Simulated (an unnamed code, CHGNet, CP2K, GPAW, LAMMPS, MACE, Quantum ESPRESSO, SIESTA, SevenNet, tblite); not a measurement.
**Running glassy 54P2O5-23K2O-23MgO (mol %) (64 atoms) with CP2K**

Wanted: CP2K inputs and outputs for glassy 54P2O5-23K2O-23MgO (mol %) (64 atoms), checked against a plane-wave reference.

Calculated with CP2K 2026.2; the method is named at each step.

## 1. The starting structure

The cell holds 64 atoms: 14 P, 6 K, 3 Mg and 41 O. Its edges and angles: a = 9.764 Å, b = 9.764 Å, c = 9.764 Å, α = 90.0°, β = 90.0°, γ = 90.0°. 64 atoms (14 P, 6 K, 3 Mg, 41 O) placed at random at 2.49 g/cm³, melted at 4000 K for 10 ps at fixed volume with the Morse and Coulomb pair potential with partial charges (Pedone, Malavasi, Menziani, Cormack and Segre, J. Phys. Chem. B 110, 11780 (2006)). Quenched from 4000 K to 300 K at 6 K/ps and fixed volume, held 10 ps at zero pressure, then minimised at fixed cell.

The yardstick, on the same geometry:

- method: Kohn-Sham DFT, PBE, SSSP efficiency 1.3.0 pseudopotentials, plane waves (Quantum ESPRESSO 7.5); sssp-pbe-1.3.0-efficiency, cutoffs 60/480 Ry, Γ point
- r.m.s. force component: 1.276 eV/Å
- longest force: 6.313 eV/Å
- pressure: 4.191 GPa
- gap (highest filled to lowest empty level): 3.541 eV
- time: 6.2 min on 2 MPI ranks of AMD EPYC 7R13 (Zen 3), shared host
- CPU time: 12 min

## 2. PBE, DZVP-MOLOPT-SR, 1200/50 Ry, OT DIIS

Method: Kohn-Sham DFT, PBE, GTH-PBE pseudopotentials, Gaussian and plane waves, DZVP-MOLOPT-SR-GTH, orbital transformation.

input.inp reads:

```
&GLOBAL
  PROJECT cell
  RUN_TYPE ENERGY_FORCE
  PRINT_LEVEL LOW
&END GLOBAL
&FORCE_EVAL
  METHOD QS
  STRESS_TENSOR ANALYTICAL
  &DFT
    BASIS_SET_FILE_NAME BASIS_MOLOPT
    POTENTIAL_FILE_NAME GTH_POTENTIALS
    &MGRID
      CUTOFF 1200
      REL_CUTOFF 50
      NGRIDS 5
    &END MGRID
    &QS
      EPS_DEFAULT 1.0E-12
    &END QS
    &SCF
      SCF_GUESS ATOMIC
      EPS_SCF 1.0E-06
      MAX_SCF 30
      &OT
        MINIMIZER DIIS
        PRECONDITIONER FULL_ALL
        ENERGY_GAP 0.001
      &END OT
      &OUTER_SCF
        EPS_SCF 1.0E-06
        MAX_SCF 8
      &END OUTER_SCF
      &PRINT
        &RESTART OFF
        &END RESTART
      &END PRINT
    &END SCF
    &XC
      &XC_FUNCTIONAL PBE
      &END XC_FUNCTIONAL
    &END XC
    &PRINT
      &MULLIKEN ON
      &END MULLIKEN
      &HIRSHFELD ON
        SHAPE_FUNCTION DENSITY
      &END HIRSHFELD
      &MO_CUBES
        NHOMO 1
        NLUMO 4
        WRITE_CUBE F
      &END MO_CUBES
    &END PRINT
  &END DFT
  &SUBSYS
    &CELL
      A 9.76442 0.00000 0.00000
      B 0.00000 9.76442 0.00000
      C 0.00000 0.00000 9.76442
    &END CELL
    &COORD
      SCALED
      P 0.58624 0.11910 0.04195
      P 0.68347 0.41500 0.07188
      P 0.92381 0.42807 0.86267
      P 0.95038 0.78677 0.20066
      P 0.78533 0.24131 0.64908
      P 0.30080 0.00149 0.09302
      P 0.53568 0.57800 0.50153
      P 0.67954 0.97703 0.77472
      P 0.28366 0.19194 0.69372
      P 0.20483 0.88369 0.67406
      P 0.44126 0.28191 0.43063
      P 0.47976 0.66104 0.05823
      P 0.37400 0.63446 0.76122
      P 0.00645 0.08602 0.09407
      K 0.95527 0.49802 0.51116
      K 0.59208 0.90802 0.35318
      K 0.09303 0.44424 0.21602
      K 0.28730 0.36844 0.03700
      K 0.87019 0.77286 0.56823
      K 0.10105 0.11487 0.42687
      Mg 0.77369 0.21139 0.31351
      Mg 0.27161 0.76346 0.33497
      Mg 0.93523 0.75846 0.86834
      O 0.92926 0.10263 0.96443
      O 0.45309 0.68117 0.42044
      O 0.44296 0.64686 0.90241
      O 0.48295 0.43432 0.45554
      O 0.62247 0.05202 0.90423
      O 0.48262 0.59993 0.65141
      O 0.87477 0.32528 0.75057
      O 0.60467 0.28008 0.03475
      O 0.64808 0.30952 0.65885
      O 0.84499 0.23686 0.50745
      O 0.96432 0.18026 0.20798
      O 0.79157 0.43236 0.95914
      O 0.56469 0.20041 0.38981
      O 0.35613 0.62730 0.14243
      O 0.43624 0.08359 0.07574
      O 0.58234 0.53588 0.07346
      O 0.76316 0.09182 0.70054
      O 0.30509 0.76945 0.71834
      O 0.35678 0.22388 0.82350
      O 0.26945 0.52457 0.76010
      O 0.07209 0.86083 0.74914
      O 0.91649 0.70965 0.07078
      O 0.68710 0.58837 0.49602
      O 0.14582 0.25055 0.66134
      O 0.18458 0.86347 0.52129
      O 0.83885 0.80598 0.30338
      O 0.29998 0.94260 0.23536
      O 0.03679 0.38769 0.95629
      O 0.37113 0.22576 0.56279
      O 0.25810 0.03197 0.69228
      O 0.54749 0.79392 0.08726
      O 0.56738 0.93438 0.67955
      O 0.76597 0.85674 0.81328
[... 4 atom lines left out ...]
      O 0.16736 0.09097 0.07985
      O 0.07292 0.72043 0.26973
      O 0.93574 0.56521 0.79333
      O 0.74506 0.39271 0.20918
    &END COORD
    &KIND P
      BASIS_SET DZVP-MOLOPT-SR-GTH-q5
      POTENTIAL GTH-PBE-q5
    &END KIND
    &KIND K
      BASIS_SET DZVP-MOLOPT-SR-GTH-q9
      POTENTIAL GTH-PBE-q9
    &END KIND
    &KIND Mg
      BASIS_SET DZVP-MOLOPT-SR-GTH-q10
      POTENTIAL GTH-PBE-q10
    &END KIND
    &KIND O
      BASIS_SET DZVP-MOLOPT-SR-GTH-q6
      POTENTIAL GTH-PBE-q6
    &END KIND
  &END SUBSYS
  &PRINT
    &FORCES ON
    &END FORCES
    &STRESS_TENSOR ON
    &END STRESS_TENSOR
  &END PRINT
&END FORCE_EVAL
```

On the command line:

```console
> OMP_NUM_THREADS=2 cp2k.psmp -i input.inp > output.txt
```

Numbers of over 12 decimals in the logs are rounded to 6 here.

The program printed:

```text
CP2K| version string:                                       CP2K version 2026.2
 CP2K| Input file name                                                 input.inp
 GLOBAL| Basis set file name                                        BASIS_MOLOPT
 GLOBAL| Potential file name                                      GTH_POTENTIALS
 GLOBAL| Run type                                                   ENERGY_FORCE
 GLOBAL| Total number of message passing processes                             1
 GLOBAL| Number of threads for this process                                    2
 TOTAL NUMBERS AND MAXIMUM NUMBERS
  Total number of            - Atomic kinds:                                   4
                             - Atoms:                                         64
                             - Shell sets:                                    64
                             - Shells:                                       326
                             - Primitive Cartesian functions:                318
                             - Cartesian basis functions:                    887
                             - Spherical basis functions:                    826
  Maximum angular momentum of- Orbital basis functions:                        2
                             - Local part of the GTH pseudopotential:          2
                             - Non-local part of the GTH pseudopotential:      3
 SCF PARAMETERS         Density guess:                                    ATOMIC
                        max_scf:                                              30
                        eps_scf:                                        1.00E-06
                        Outer loop SCF in use
                        eps_scf                                         1.00E-06
                        max_scf                                                8
 Extrapolation method: initial_guess
 Number of electrons:                                                        400
[... lines left out ...]
  Step     Update method      Convergence         Total energy    Change
[... lines left out ...]
  Total energy:                                             -1110.728952
[... lines left out ...]
                                         using   7 DIIS vectors
                                         safer DIIS on
  Preconditioner : FULL_ALL            : diagonalization, state selective
  Precond_solver : DEFAULT
  stepsize       :    0.15000000                  energy_gap     :    0.00100000
  eps_taylor     :   0.10000E-15                  max_taylor     :             4
  ----------------------------------- OT ---------------------------------------
  Step     Update method      Convergence         Total energy    Change
[...]
7 OT DIIS     0.15E+00     0.00000463     -1110.7555674609 -1.18E-06
     8 OT DIIS     0.15E+00     0.00000098     -1110.7555676062 -1.45E-07
  *** SCF run converged in     8 steps ***
  Electronic density on regular grids:       -399.9999999999        0.0000000001
  Core density on regular grids:              399.9999999998       -0.0000000002
  Total charge density on r-space grids:       -0.0000000001
  Total charge density g-space grids:          -0.0000000001
  Overlap energy of the core charge distribution:               3.80041e-06
  Self energy of the core charge distribution:              -2713.971818
  Core Hamiltonian energy:                                    758.072613
  Hartree energy:                                            1068.986697
  Exchange-correlation energy:                               -223.843064
  Total energy:                                             -1110.755568
  outer SCF iter =    2 RMS gradient =   0.98E-06 energy =      -1110.7555676062
  outer SCF loop converged in   2 iterations or   38 steps
 !-----------------------------------------------------------------------------!
                     Mulliken Population Analysis
 #  Atom  Element  Kind  Atomic population                           Net charge
       1     P        1          4.181062                              0.818938
       2     P        1          4.207161                              0.792839
       3     P        1          4.216927                              0.783073
[...]
63     O        4          6.630601                             -0.630601
      64     O        4          6.523023                             -0.523023
 # Total charge                            400.000000                  0.000000
 !-----------------------------------------------------------------------------!
 !-----------------------------------------------------------------------------!
                           Hirshfeld Charges
  #Atom  Element  Kind  Ref Charge     Population                    Net charge
      1       P      1       5.000          4.391                         0.609
      2       P      1       5.000          4.404                         0.596
      3       P      1       5.000          4.460                         0.540
[...]
63       O      4       6.000          6.302                        -0.302
     64       O      4       6.000          6.285                        -0.285
  Total Charge                                                           -0.000
 !-----------------------------------------------------------------------------!
  Eigenvalues of the occupied subspace spin            1
      -2.67479943     -2.66173011     -2.65213243     -1.45256909
      -1.45040232     -1.44856578     -1.43924308     -1.43704367
      -1.43598355     -1.42944704     -1.42744693     -1.42685733
[...]
0.09225343      0.09539790      0.09821944      0.10006530
 Fermi Energy [eV] :    2.722915
  Using OT eigensolver for additional unoccupied orbitals spin            1
  Lowest Eigenvalues of the unoccupied subspace spin            1
 OT| Eigensolver reached convergence in 207 iterations
       0.22153927      0.25196183      0.27294703      0.28038038
 HOMO - LUMO gap [eV] :    3.305475
 ENERGY| Total FORCE_EVAL ( QS ) energy [hartree]          -1110.755568
 FORCES| Atomic forces [hartree/bohr]
 FORCES|   Atom     x               y               z               |f|
 FORCES|      1  5.16898940E-02 -2.36193375E-02  2.83658064E-02   6.35164327E-02
 FORCES|      2  2.62849218E-02 -3.96983940E-03  2.11321616E-02   3.39591666E-02
 FORCES|      3  3.82883634E-02 -2.53009329E-03  2.16258659E-02   4.40463191E-02
[...]
FORCES|     63 -7.10753065E-03  2.01935903E-02 -1.89739928E-02   2.86061267E-02
 FORCES|     64  1.01779397E-02  3.61488701E-03  1.48996954E-02   1.84026842E-02
 FORCES| Sum     2.03037859E-03  1.98681101E-02  4.77768717E-03
 FORCES| Total atomic force                                       2.05351048E-02
 STRESS| Analytical stress tensor [bar]
 STRESS|                        x                   y                   z
 STRESS|      x        4.48333605232E+04   1.36955282226E+03  -6.20378551450E+03
 STRESS|      y        1.36955282226E+03   5.55546043363E+04  -3.23110008586E+03
 STRESS|      z       -6.20378551450E+03  -3.23110008586E+03   4.24632715898E+04
 STRESS| 1/3 Trace                                             4.76170788164E+04
```

Hardware: 2 threads of AMD EPYC 7R13 (Zen 3), shared host.

Banners, paths, timers and routine set-up lines are dropped from the logs unmarked, and long logs keep their key lines alone; longer cuts are marked.

Against the reference:

| Item | Value |
| --- | --- |
| r.m.s. force component | 1.394 eV/Å |
| r.m.s. difference of force components | 202.4 meV/Å |
| longest difference of force vectors | 788.5 meV/Å |
| force difference over r.m.s. force | 15.86 % |
| slope of forces against the reference's | 1.085 |
| correlation of force components | 0.9925 |
| gap (highest filled to lowest empty level) | 3.305 eV |
| gap difference | -0.2353 eV |
| pressure | 4.762 GPa |
| pressure difference | 0.5704 GPa |

Length of the force difference by element (eV/Å):

```csv
element,atoms,mean,most
K,6,0.07,0.13
Mg,3,0.67,0.70
O,41,0.24,0.35
P,14,0.50,0.79
```

A closer look about O35, picked at random: 9 atoms, nearest first, numbered in the order of the input, with positions taken from that point.

| atom | x | y | z | distance (Å) | Hirshfeld charge (e) | Fx | Fy | Fz (eV/Å) |
| --- | --- | --- | --- | --- | --- | --- | --- | --- |
| O35 | 0.00 | 0.00 | 0.00 | 0.00 | -0.15 | -2.00 | 0.68 | 0.16 |
| P2 | -1.06 | -0.17 | 1.10 | 1.53 | 0.60 | 1.35 | -0.20 | 1.09 |
| P3 | 1.29 | -0.04 | -0.94 | 1.60 | 0.54 | 1.97 | -0.13 | 1.11 |
| O30 | 0.81 | -1.05 | -2.04 | 2.43 | -0.15 | 2.55 | -0.32 | 0.40 |
| O51 | 2.39 | -0.44 | -0.03 | 2.43 | -0.33 | -0.09 | -0.05 | -0.30 |
| O31 | -1.82 | -1.49 | 0.74 | 2.47 | -0.15 | -2.41 | 0.56 | -1.94 |
| O63 | 1.41 | 1.30 | -1.62 | 2.51 | -0.30 | -0.37 | 1.04 | -0.98 |
| O64 | -0.45 | -0.39 | 2.44 | 2.51 | -0.28 | 0.52 | 0.19 | 0.77 |
| O39 | -2.04 | 1.01 | 1.12 | 2.54 | -0.14 | 1.38 | -2.08 | -0.24 |

Forces lie 16 % from the reference's.

The forces add up to 1.1 eV/Å instead of zero, usually a sign of too coarse a grid.

## 3. PBE, DZVP-MOLOPT-SR, 1200/50 Ry, TRS4 filter 1e-05, SCF 1e-06

Method: Kohn-Sham DFT, PBE, GTH-PBE pseudopotentials, Gaussian and plane waves, DZVP-MOLOPT-SR-GTH, linear-scaling purification of the density matrix.

input.inp: that of step 2 with these lines changed.

```diff
@@ -17,22 +17,14 @@
     &QS
-      EPS_DEFAULT 1.0E-12
+      EPS_DEFAULT 1.0E-10
+      LS_SCF T
     &END QS
-    &SCF
-      SCF_GUESS ATOMIC
+    &LS_SCF
+      PURIFICATION_METHOD TRS4
+      EPS_FILTER 1.0E-05
       EPS_SCF 1.0E-06
-      MAX_SCF 30
-      &OT
-        MINIMIZER DIIS
-        PRECONDITIONER FULL_ALL
-        ENERGY_GAP 0.001
-      &END OT
-      &OUTER_SCF
-        EPS_SCF 1.0E-06
-        MAX_SCF 8
-      &END OUTER_SCF
-      &PRINT
-        &RESTART OFF
-        &END RESTART
-      &END PRINT
-    &END SCF
+      MAX_SCF 60
+      S_PRECONDITIONER ATOMIC
+      MIXING_FRACTION 0.45
+      REPORT_ALL_SPARSITIES F
+    &END LS_SCF
     &XC
@@ -44,10 +36,2 @@
       &END MULLIKEN
-      &HIRSHFELD ON
-        SHAPE_FUNCTION DENSITY
-      &END HIRSHFELD
-      &MO_CUBES
-        NHOMO 1
-        NLUMO 4
-        WRITE_CUBE F
-      &END MO_CUBES
     &END PRINT
```

The program printed:

```text
CP2K| version string:                                       CP2K version 2026.2
 CP2K| Input file name                                                 input.inp
 GLOBAL| Basis set file name                                        BASIS_MOLOPT
 GLOBAL| Potential file name                                      GTH_POTENTIALS
[... lines left out ...]
 Re-scaling the density matrix to get the right number of electrons
[... lines left out ...]
 SCF run converged in    10 steps.
[... lines left out ...]
 ENERGY| Total FORCE_EVAL ( QS ) energy [hartree]          -1110.755400
[... lines left out ...]
 FORCES|      1  5.35468189E-02 -2.44827445E-02  3.07592940E-02   6.64289151E-02
 FORCES|      2  2.78118949E-02 -4.53199302E-03  2.37490724E-02   3.68518507E-02
 FORCES|      3  4.06794307E-02 -2.77563549E-03  2.28400351E-02   4.67352912E-02
[...]
FORCES|     63 -7.26436865E-03  2.03517351E-02 -1.92086832E-02   2.89125870E-02
 FORCES|     64  9.69458420E-03  4.06202332E-03  1.38705043E-02   1.74033298E-02
 FORCES| Sum     2.03038785E-03  1.98699818E-02  4.77757286E-03
 FORCES| Total atomic force                                       2.05368901E-02
 STRESS| Analytical stress tensor [bar]
 STRESS|                        x                   y                   z
 STRESS|      x        4.57273298800E+04   1.28631137908E+03  -6.66536704653E+03
 STRESS|      y        1.28631137908E+03   5.71134903747E+04  -3.11649444989E+03
 STRESS|      z       -6.66536704653E+03  -3.11649444989E+03   4.34722546821E+04
 STRESS| 1/3 Trace                                             4.87710249789E+04
```

Hardware: 2 threads.

Numbers from this run, and their distance from the reference:

| Item | Value |
| --- | --- |
| r.m.s. force component | 1.413 eV/Å |
| r.m.s. difference of force components | 226.1 meV/Å |
| longest difference of force vectors | 891.3 meV/Å |
| force difference over r.m.s. force | 17.72 % |
| slope of forces against the reference's | 1.098 |
| correlation of force components | 0.9911 |
| pressure | 4.877 GPa |
| pressure difference | 0.6858 GPa |
| energy less the same-level run's | 0.0713 meV/atom |
| r.m.s. force difference from the same-level run | 40.81 meV/Å |

Against the first run (16 %), the force difference from the reference is 18 % (10 SCF steps against 38).

The forces add up to 1.1 eV/Å instead of zero, usually a sign of too coarse a grid.

[end of part 1 of 2]

[Also dropped from logs without a mark: logging warnings of Python, and SIESTA's first energy breakdown and zero terms.]

[Logs are printed without paths, hosts, clocks, repeated set-up lines and the standing remarks that a program may print on its own settings, such as how far it seeks lower states.]

[Hosts, paths, dates, database ids (printed as entryN), source tags and the programs' standing remarks are cut or masked in the printed files.]
